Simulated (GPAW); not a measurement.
Planning a run of GPAW 26.7.0 on Cs2O (R-3m). The input:

```python
import json
import numpy as np
from gpaw.mpi import world
from gpaw import GPAW
from gpaw.spinorbit import soc_eigenstates

path = [[0.000000, 0.000000, 0.000000],
    [0.062500, 0.062500, 0.062500],
    [0.125000, 0.125000, 0.125000],
    [0.187500, 0.187500, 0.187500],
    [0.250000, 0.250000, 0.250000],
    [0.312500, 0.312500, 0.312500],
    [0.375000, 0.375000, 0.375000],
    [0.437500, 0.437500, 0.437500],
    [0.500000, 0.500000, 0.500000],
    [0.538527, 0.461473, 0.500000],
    [0.577055, 0.422945, 0.500000],
    [0.615582, 0.384418, 0.500000],
    [0.654109, 0.345891, 0.500000],
    [0.692637, 0.307363, 0.500000],
    [0.731164, 0.268836, 0.500000],
    [0.769692, 0.230308, 0.500000],
    [0.808219, 0.191781, 0.500000],
    [0.500000, -0.191781, 0.191781],
    [0.500000, -0.167808, 0.167808],
    [0.500000, -0.143836, 0.143836],
    [0.500000, -0.119863, 0.119863],
    [0.500000, -0.095891, 0.095891],
    [0.500000, -0.071918, 0.071918],
    [0.500000, -0.047945, 0.047945],
    [0.500000, -0.023973, 0.023973],
    [0.500000, 0.000000, 0.000000],
    [0.437500, 0.000000, 0.000000],
    [0.375000, 0.000000, 0.000000],
    [0.312500, 0.000000, 0.000000],
    [0.250000, 0.000000, 0.000000],
    [0.187500, 0.000000, 0.000000],
    [0.125000, 0.000000, 0.000000],
    [0.062500, 0.000000, 0.000000],
    [0.000000, 0.000000, 0.000000],
    [0.043236, -0.043236, 0.000000],
    [0.086473, -0.086473, 0.000000],
    [0.129709, -0.129709, 0.000000],
    [0.172945, -0.172945, 0.000000],
    [0.216182, -0.216182, 0.000000],
    [0.259418, -0.259418, 0.000000],
    [0.302654, -0.302654, 0.000000],
    [0.345891, -0.345891, -0.000000],
    [0.654109, 0.000000, 0.345891],
    [0.634846, 0.000000, 0.365154],
    [0.615582, 0.000000, 0.384418],
    [0.596318, 0.000000, 0.403682],
    [0.577055, 0.000000, 0.422945],
    [0.557791, 0.000000, 0.442209],
    [0.538527, 0.000000, 0.461473],
    [0.519264, 0.000000, 0.480736],
    [0.500000, 0.000000, 0.500000],
    [0.437500, 0.000000, 0.437500],
    [0.375000, 0.000000, 0.375000],
    [0.312500, 0.000000, 0.312500],
    [0.250000, 0.000000, 0.250000],
    [0.187500, 0.000000, 0.187500],
    [0.125000, 0.000000, 0.125000],
    [0.062500, 0.000000, 0.062500],
    [0.000000, 0.000000, 0.000000]]
calc = GPAW('gs.gpw').fixed_density(kpts=path,
    symmetry='off',
    nbands=22,
    convergence={'bands': 18},
    txt='bands.txt')
res = {}
kpts = calc.get_ibz_k_points()
res['kpts'] = kpts
res['eigenvalues'] = [calc.get_eigenvalues(kpt=k) for k in range(len(kpts))]
res['n_electrons'] = calc.get_number_of_electrons()
res['soc'] = soc_eigenstates(calc).eigenvalues()

if world.rank == 0:
    with open('result.json', 'w') as f:
        json.dump(res, f, default=lambda x: x.tolist())
```

```sh
mpirun -n 4 gpaw python run.py
```

Question: Estimate wall time and host memory on 4 MPI ranks of Arm Neoverse V1, shared host.

It took 35 s; on shared hardware allow 18 s to 70 s. Peak host memory was 1.0 GiB.

[Paths, hosts, dates, memory and timing lines, banners, echoed tables and standing remarks are left out of the program output.]

[Logs are printed without paths, hosts, clocks, repeated set-up lines and the standing remarks that a program may print on its own settings, such as how far it seeks lower states.]

[Runs of the session that timed out or met a known fault of the program may be left out.]

[Hosts, paths, dates, database ids (printed as entryN), source tags and the programs' standing remarks are cut or masked in the printed files.]
